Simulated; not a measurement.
**Cost against accuracy in the optics of MoS2 (model structure)**

Settings are changed, step by step, from a base run on MoS2 (model structure). The cell was made here by substitution or stacking, whether or not such a phase is known.

Method: DFT, PBE, plane-wave PAW, default files, scalar-relativistic, independent-particle optical response without local fields.

This is a report of a sequence of runs, with most program output left out.

## (1) The starting structure

The cell holds 3 atoms: 1 Mo and 2 S. Cell: a = 3.122 Å, b = 3.122 Å, c = 29.917 Å, α = 90.0°, β = 90.0°, γ = 120.0°. All W replaced by Mo in a single layer of WS2. Vacuum lies along c. The height across the vacuum is the one that the program set for its solve, not the one typed.

## (2) Relaxation

Spectra hang on bond lengths, so the cell is first brought to its minimum.

This step: DFT, PBE, plane-wave PAW, default files, scalar-relativistic, relaxation.

Input file input.yaml:

```yaml
crystal:
  lattice:
    - [3.12189991, 0.0, 0.0]
    - [-1.56094996, 2.70364463, 0.0]
    - [0.0, 0.0, 19.11892362]
  atoms:
    - { symbol: Mo, position: [0.66666667, 0.33333333, 0.5] }
    - { symbol: S, position: [0.0, 0.0, 0.5799877] }
    - { symbol: S, position: [0.0, 0.0, 0.4200123] }
  periodic: [true, true, false]
kpoints:
  mp_grid: { grid: [10, 10, 1] }
scf:
  occupations: { method: fermi_dirac, width: 0.05 }
hamiltonian:
  xc: pbe
  pseudopotentials: { kind: paw }
output:
  forces: true
  stress: true
relax:
  f_tol: 0.02
  max_steps: 50
  cell: {}
```

On the command line:

```
dft run input.yaml --threads 4 --pin off --max-ram 8192MiB --backend cpu --events-out ev --progress --plain --runs-dir out
```

Run time: 6.2 s. Hardware: 4 threads of AMD EPYC 7R43, shared host; peak memory 0.56 GiB; 22 s of CPU time.

With the open boundary the program solves in a cell lengthened to 29.9 Å along the normal; volumes below are of that cell.

Step by step:

| step | energy less that of the first step (eV) | largest force component (eV/Å) | volume (Å³) |
| --- | --- | --- | --- |
| 1 | 0.0000 | 1.1116 | 252.52 |
| 2 | -0.0946 | 0.1170 | 261.86 |
| 3 | -0.0952 | 0.0474 | 263.78 |
| 4 | -0.0956 | 0.0020 | 262.80 |
| 5* | -0.0959 | 0.0021 | 262.80 |

Relaxation steps marked * repeat the geometry before them on a plane-wave basis chosen anew for their cell, so energy and pressure can jump there.

Forces are held to the 12 operations that the run works with; a distortion that breaks them can't arise in this run.

| cell as run | before | after | change |
| --- | --- | --- | --- |
| a (Å) | 3.122 | 3.185 | +2.0 % |
| b (Å) | 3.122 | 3.185 | +2.0 % |

The atoms that moved most (Å, along periodic axes as changes of fractional coordinates times the final cell, across vacuum about the mean position):

| atom | dx | dy | dz | length |
| --- | --- | --- | --- | --- |
| S3 | 0.000 | 0.000 | -0.033 | 0.033 |
| S2 | 0.000 | 0.000 | 0.033 | 0.033 |

Final coordinates:

```xyz
3
Lattice="3.1848 0.0000 0.0000 -1.5924 2.7581 0.0000 0.0000 0.0000 29.9171" Properties=species:S:1:pos:R:3
Mo    1.5924    0.9194    9.5595
S     0.0000    0.0000   11.1222
S     0.0000    0.0000    7.9967
```

The relaxation ends with a largest force component of 0.0021 eV/Å.

## (3) Spectrum

With the density converged, the vertical transitions are summed over the zone.

This step: DFT, PBE, plane-wave PAW, default files, scalar-relativistic, independent-particle optical response without local fields.

Input file input.yaml:

```yaml
crystal:
  lattice:
    - [3.1848245379, 2.9e-09, 0.0]
    - [-1.5924122715, 2.758138955, 0.0]
    - [0.0, 0.0, 18.13]
  atoms:
    - { symbol: Mo, position: [0.6666666667, 0.3333333333, 0.5] }
    - { symbol: S, position: [0.0, 0.0, 0.5861963041] }
    - { symbol: S, position: [0.0, 0.0, 0.4138036959] }
kpoints:
  mp_grid: { grid: [10, 10, 1] }
scf:
  occupations: { method: fixed }
hamiltonian:
  xc: pbe
  pseudopotentials: { kind: paw }
output:
  optics:
    e_range: [0, 15]
    de: 0.05
    sigma: 0.1
    nscf_kmesh: { grid: [18, 18, 1] }
    bands: { spectra_wanted_up_to: 15 }
```

The job ended after 18 s (4 threads; peak memory 0.99 GiB).

Read-outs, printed or worked out from the files:

```
static polarisability along x                         : 7.335 Å
onset (0.5 % absorbance, or the direct gap if higher) : 1.675 eV
strongest absorbance peak                             : 2.850 eV
peak absorbance                                       : 29.41 %
least direct gap on the mesh                          : 1.675 eV
bands summed                                          : 48
spectra valid up to                                   : 19.41 eV
program's estimate of the k-sum error in Im epsilon   : 0.08 %
electrons in the f-sum                                : 19.73
```

The absorbance of the free sheet, E ∥ x or y has structure finer than the step of the table below, so its rows give means over 0.5 eV, whole bins alone (the curve runs from 0 to 15 eV). Peaks (eV: height): 2.85: 29.4, 4.35: 18.8, 6.25: 16.3, 7.70: 9.85, 10.75: 18.6, 12.15: 14.5.

The absorbance of the free sheet, E ∥ x or y by photon energy; means over each step:

| photon energy (eV) | absorbance of the free sheet, E ∥ x or y (%) |
| --- | --- |
| 1.0 | 0 |
| 1.5 | 0.741 |
| 2.0 | 4.58 |
| 2.5 | 13.1 |
| 3.0 | 19.8 |
| 3.5 | 14.9 |
| 4.0 | 15.0 |
| 4.5 | 16.7 |
| 5.0 | 15.5 |
| 5.5 | 12.6 |
| 6.0 | 14.8 |
| 6.5 | 11.2 |
| 7.0 | 8.79 |
| 7.5 | 9.04 |
| 8.0 | 4.73 |
| 8.5 | 4.38 |
| 9.0 | 8.16 |
| 9.5 | 9.25 |
| 10.0 | 11.7 |
| 10.5 | 17.1 |
| 11.0 | 16.1 |
| 11.5 | 12.4 |
| 12.0 | 12.9 |
| 12.5 | 10.9 |
| 13.0 | 10.2 |
| 13.5 | 9.71 |
| 14.0 | 8.97 |
| 14.5 | 7.80 |

## (4) Coarser mesh, 6×6×1

The spectrum is a sum over the zone, so the mesh is the first thing to converge.

input.yaml: that of step 3 with these lines changed.

```diff
@@ -21,3 +21,3 @@
     sigma: 0.1
-    nscf_kmesh: { grid: [18, 18, 1] }
+    nscf_kmesh: { grid: [6, 6, 1] }
     bands: { spectra_wanted_up_to: 15 }
```

Elapsed: 5.9 s, on 4 threads; peak memory 0.76 GiB.

Read-outs, printed or worked out from the files:

```
static polarisability along x                       : 7.336 Å
program's estimate of the k-sum error in Im epsilon : 0.2 %
```

The absorbance of the free sheet has structure finer than the step of the table below, so its rows give means over 0.5 eV, whole bins alone (the curve runs from 0 to 15 eV). Peaks (eV: height): base run 2.85: 29.4, 4.35: 18.8, 6.25: 16.3, 7.70: 9.85, 10.75: 18.6, 12.15: 14.5; coarser mesh, 6×6×1 2.85: 29.4, 4.35: 18.8, 6.25: 16.2, 7.70: 9.86, 10.75: 18.6, 12.15: 14.6.

The runs together. Absorbance of the free sheet against photon energy; means over each step:

| photon energy (eV) | base run (%) | coarser mesh, 6×6×1 (%) |
| --- | --- | --- |
| 1.0 | 0 | 0 |
| 1.5 | 0.741 | 0.742 |
| 2.0 | 4.58 | 4.58 |
| 2.5 | 13.1 | 13.1 |
| 3.0 | 19.8 | 19.8 |
| 3.5 | 14.9 | 14.9 |
| 4.0 | 15.0 | 15.0 |
| 4.5 | 16.7 | 16.7 |
| 5.0 | 15.5 | 15.5 |
| 5.5 | 12.6 | 12.6 |
| 6.0 | 14.8 | 14.8 |
| 6.5 | 11.2 | 11.2 |
| 7.0 | 8.79 | 8.80 |
| 7.5 | 9.04 | 9.04 |
| 8.0 | 4.73 | 4.73 |
| 8.5 | 4.38 | 4.39 |
| 9.0 | 8.16 | 8.16 |
| 9.5 | 9.25 | 9.26 |
| 10.0 | 11.7 | 11.7 |
| 10.5 | 17.1 | 17.1 |
| 11.0 | 16.1 | 16.1 |
| 11.5 | 12.4 | 12.4 |
| 12.0 | 12.9 | 12.9 |
| 12.5 | 10.9 | 10.9 |
| 13.0 | 10.2 | 10.2 |
| 13.5 | 9.71 | 9.70 |
| 14.0 | 8.97 | 8.98 |
| 14.5 | 7.80 | 7.79 |

The static polarisability stays at 7.34 Å, the least direct gap stays at 1.67 eV, the onset stays at 1.67 eV and the strongest peak stays at 2.85 eV, in 32 % of the base run's time.

## (5) Uniaxial strain, x -2.0 %

How does the response follow a deformation of the cell?

input.yaml, the sections that differ from step 4:

```yaml
crystal:
  lattice:
    - [3.1211280472, 2.9e-09, 0.0]
    - [-1.5605640261, 2.758138955, 0.0]
    - [0.0, 0.0, 18.13]
  atoms:
    - { symbol: Mo, position: [0.6666666667, 0.3333333333, 0.5] }
    - { symbol: S, position: [0.0, 0.0, 0.5861963041] }
    - { symbol: S, position: [0.0, 0.0, 0.4138036959] }
output:
  optics:
    e_range: [0, 15]
    de: 0.05
    sigma: 0.1
    nscf_kmesh: { grid: [18, 18, 1] }
    bands: { spectra_wanted_up_to: 15 }
# kpoints, scf, hamiltonian: as in step 4
```

It took 35 s on 4 threads; peak memory 1.3 GiB; 2.3 min of CPU time.

Read-outs, printed or worked out from the files:

| Property | Result |
| --- | --- |
| static polarisability along x | 7.152 Å |
| onset (0.5 % absorbance, or the direct gap if higher) | 1.771 eV |
| strongest absorbance peak | 2.799 eV |
| peak absorbance | 25.51 % |
| least direct gap on the mesh | 1.771 eV |
| bands summed | 47 |
| spectra valid up to | 19.36 eV |
| program's estimate of the k-sum error in Im epsilon | 0.07 % |

The atoms keep their fractional positions in the strained cell; they aren't relaxed.

The static polarisability goes from 7.34 to 7.15 Å, the least direct gap goes from 1.67 to 1.77 eV, the onset goes from 1.67 to 1.77 eV and the strongest peak goes from 2.85 to 2.80 eV, at 1.9 times the base run's time.

## (6) Another setting tried

In this try the input is made faulty on purpose, to show what that does.

input.yaml: that of step 5 with these lines changed.

```diff
@@ -2,4 +2,4 @@
   lattice:
-    - [3.1211280472, 2.9e-09, 0.0]
-    - [-1.5605640261, 2.758138955, 0.0]
+    - [3.1848245379, 2.9e-09, 0.0]
+    - [-1.5924122715, 2.758138955, 0.0]
     - [0.0, 0.0, 18.13]
@@ -13,2 +13,3 @@
   occupations: { method: fixed }
+  max_iter: 60
 hamiltonian:
@@ -23 +24,2 @@
     bands: { spectra_wanted_up_to: 15 }
+    scheme: cold
```

Wall time 0.04 s (4 threads); peak memory 0.03 GiB.

The run ended with an error.

The fault put into the input: cold smearing asked as the line shape (output.optics.scheme = "cold").

The base run's input doesn't have this fault.

## (7) Spin-orbit coupling

Spin-orbit coupling splits p, d and f bands, most on heavy atoms, and doubles the states to solve for.

This step: DFT, PBE, plane-wave PAW, default files, with spin-orbit coupling, independent-particle optical response without local fields.

input.yaml: that of step 6 with these lines changed.

```diff
@@ -13,6 +13,8 @@
   occupations: { method: fixed }
-  max_iter: 60
 hamiltonian:
   xc: pbe
-  pseudopotentials: { kind: paw }
+  pseudopotentials: { kind: paw_fr }
+magnetization:
+  noncollinear: true
+  spin_orbit: true
 output:
@@ -24,2 +26 @@
     bands: { spectra_wanted_up_to: 15 }
-    scheme: cold
```

It took 1.8 min on 4 threads; peak memory 2 GiB.

Numbers from this step:

```
static polarisability along x                         : 7.343 Å
onset (0.5 % absorbance, or the direct gap if higher) : 1.596 eV
strongest absorbance peak                             : 2.867 eV
peak absorbance                                       : 27.41 %
least direct gap on the mesh                          : 1.596 eV
bands summed                                          : 94
spectra valid up to                                   : 19.18 eV
electrons in the f-sum                                : 19.68
```

The absorbance of the free sheet has structure finer than the step of the table below, so its rows give means over 0.5 eV, whole bins alone (the curve runs from 0 to 15 eV). Peaks (eV: height): base run 2.85: 29.4, 4.35: 18.8, 6.25: 16.3, 7.70: 9.85, 10.75: 18.6, 12.15: 14.5; spin-orbit coupling 2.85: 27.3, 4.35: 18.6, 6.25: 16.2, 7.40: 9.60, 10.80: 18.2, 12.15: 14.4.

The runs together. The absorbance of the free sheet by photon energy; means over each step:

| photon energy (eV) | base run (%) | spin-orbit coupling (%) |
| --- | --- | --- |
| 1.0 | 0 | 0 |
| 1.5 | 0.741 | 0.845 |
| 2.0 | 4.58 | 4.50 |
| 2.5 | 13.1 | 13.5 |
| 3.0 | 19.8 | 19.7 |
| 3.5 | 14.9 | 14.7 |
| 4.0 | 15.0 | 15.0 |
| 4.5 | 16.7 | 16.7 |
| 5.0 | 15.5 | 15.4 |
| 5.5 | 12.6 | 12.7 |
| 6.0 | 14.8 | 14.7 |
| 6.5 | 11.2 | 11.3 |
| 7.0 | 8.79 | 8.76 |
| 7.5 | 9.04 | 8.99 |
| 8.0 | 4.73 | 4.86 |
| 8.5 | 4.38 | 4.46 |
| 9.0 | 8.16 | 8.12 |
| 9.5 | 9.25 | 9.27 |
| 10.0 | 11.7 | 11.6 |
| 10.5 | 17.1 | 17.1 |
| 11.0 | 16.1 | 16.1 |
| 11.5 | 12.4 | 12.4 |
| 12.0 | 12.9 | 12.9 |
| 12.5 | 10.9 | 11.0 |
| 13.0 | 10.2 | 10.2 |
| 13.5 | 9.71 | 9.73 |
| 14.0 | 8.97 | 8.96 |
| 14.5 | 7.80 | 7.82 |

The static polarisability stays at 7.34 Å, the least direct gap goes from 1.67 to 1.60 eV, the onset goes from 1.67 to 1.60 eV and the strongest peak goes from 2.85 to 2.87 eV, at 5.8 times the base run's time.

## (8) Scissors of 1.5 eV

A scissors shift moves all empty bands up rigidly, as a cheap stand-in for the quasiparticle correction.

This step: DFT, PBE, plane-wave PAW, default files, scalar-relativistic, independent-particle optical response without local fields.

input.yaml: that of step 7 with these lines changed.

```diff
@@ -15,6 +15,3 @@
   xc: pbe
-  pseudopotentials: { kind: paw_fr }
-magnetization:
-  noncollinear: true
-  spin_orbit: true
+  pseudopotentials: { kind: paw }
 output:
@@ -24,2 +21,3 @@
     sigma: 0.1
+    scissors: 1.5
     nscf_kmesh: { grid: [18, 18, 1] }
```

Wall time 16 s (4 threads); peak memory 0.99 GiB; 60 s of CPU time.

Numbers from this step:

| Quantity | Value |
| --- | --- |
| static polarisability along x | 5.194 Å |
| onset (0.5 % absorbance, or the direct gap if higher) | 3.175 eV |
| strongest absorbance peak | 4.348 eV |
| peak absorbance | 37.48 % |
| least direct gap on the mesh | 3.175 eV |
| bands summed | 43 |
| spectra valid up to | 19.58 eV |
| program's estimate of the k-sum error in Im epsilon | 0.08 % |
| electrons in the f-sum | 19.48 |

The absorbance of the free sheet has structure finer than the step of the table below, so its rows give means over 0.5 eV, whole bins alone (the curve runs from 0 to 15 eV). Peaks (eV: height): base run 2.85: 29.4, 4.35: 18.8, 6.25: 16.3, 7.70: 9.85, 10.75: 18.6, 12.15: 14.5; scissors of 1.5 eV 4.35: 37.5, 5.85: 23.6, 7.75: 19.3, 12.25: 20.6.

The runs together. Absorbance of the free sheet against photon energy; means over each step:

| photon energy (eV) | base run (%) | scissors of 1.5 eV (%) |
| --- | --- | --- |
| 1.0 | 0 | 0 |
| 1.5 | 0.741 | 0 |
| 2.0 | 4.58 | 0 |
| 2.5 | 13.1 | 0 |
| 3.0 | 19.8 | 1.36 |
| 3.5 | 14.9 | 7.70 |
| 4.0 | 15.0 | 18.3 |
| 4.5 | 16.7 | 26.2 |
| 5.0 | 15.5 | 19.8 |
| 5.5 | 12.6 | 19.4 |
| 6.0 | 14.8 | 21.0 |
| 6.5 | 11.2 | 19.1 |
| 7.0 | 8.79 | 15.4 |
| 7.5 | 9.04 | 17.7 |
| 8.0 | 4.73 | 13.3 |
| 8.5 | 4.38 | 10.5 |
| 9.0 | 8.16 | 10.6 |
| 9.5 | 9.25 | 5.56 |
| 10.0 | 11.7 | 5.11 |
| 10.5 | 17.1 | 9.38 |
| 11.0 | 16.1 | 10.5 |
| 11.5 | 12.4 | 13.2 |
| 12.0 | 12.9 | 19.0 |
| 12.5 | 10.9 | 17.8 |
| 13.0 | 10.2 | 13.7 |
| 13.5 | 9.71 | 14.2 |
| 14.0 | 8.97 | 12.1 |
| 14.5 | 7.80 | 11.2 |

The static polarisability goes from 7.34 to 5.19 Å, the least direct gap goes from 1.67 to 3.17 eV, the onset goes from 1.67 to 3.17 eV and the strongest peak goes from 2.85 to 4.35 eV, at about the same cost.

## (9) The ladder

Missteps, static runs and runs along another axis are left out of this table.

Times are for 4 threads of AMD EPYC 7R43, shared host. The series side by side:

| no. | run | onset (0.5 % absorbance, or the direct gap if higher) (eV) | static polarisability along x (Å) | strongest absorbance peak (eV) | time | memory (GiB) |
| --- | --- | --- | --- | --- | --- | --- |
| 1 | spectrum | 1.675 | 7.335 | 2.850 | 18 s | 0.99 |
| 2 | coarser mesh, 6×6×1 | 1.675 | 7.336 | 2.850 | 5.9 s | 0.76 |
| 3 | uniaxial strain, x -2.0 % | 1.771 | 7.152 | 2.799 | 35 s | 1.3 |
| 4 | spin-orbit coupling | 1.596 | 7.343 | 2.867 | 1.8 min | 2.0 |
| 5 | scissors of 1.5 eV | 3.175 | 5.194 | 4.348 | 16 s | 0.99 |

## (10) Outcome

```
static polarisability along x                         : 7.34 Å
onset (0.5 % absorbance, or the direct gap if higher) : 1.67 eV
strongest absorbance peak                             : 2.85 eV
peak absorbance                                       : 29.4 %
```

In words: The static polarisability, missteps apart, moves most in “scissors of 1.5 eV” (-29 %) and “uniaxial strain, x -2.0 %” (-3 %). It changes by under 1 % in “spin-orbit coupling” and “coarser mesh, 6×6×1”. Lines 0.1 eV wide carry a tail of absorption under the direct gap, past the threshold already at 1.58 eV. Across the runs of step 9 the onset (0.5 % absorbance, or the direct gap if higher) runs from 1.60 eV (spin-orbit coupling) to 3.17 eV (scissors of 1.5 eV), while the wall time spans a factor of 18. Excitons and phonon-assisted transitions are missing, and so are local fields; PBE gaps are as a rule too small, which pulls the onset down and the polarisability up. In the base run ε includes the program's bounded estimate of what the bands above those summed add. In the base run the cell is 18.1 Å high, and the in-plane polarisability is (ε − 1) times that height over 4π; a run in another cell uses its own height.

[Logs are printed without paths, hosts, clocks, repeated set-up lines and the standing remarks that a program may print on its own settings, such as how far it seeks lower states.]

[Hosts, paths, dates, database ids (printed as entryN), source tags and the programs' standing remarks are cut or masked in the printed files.]
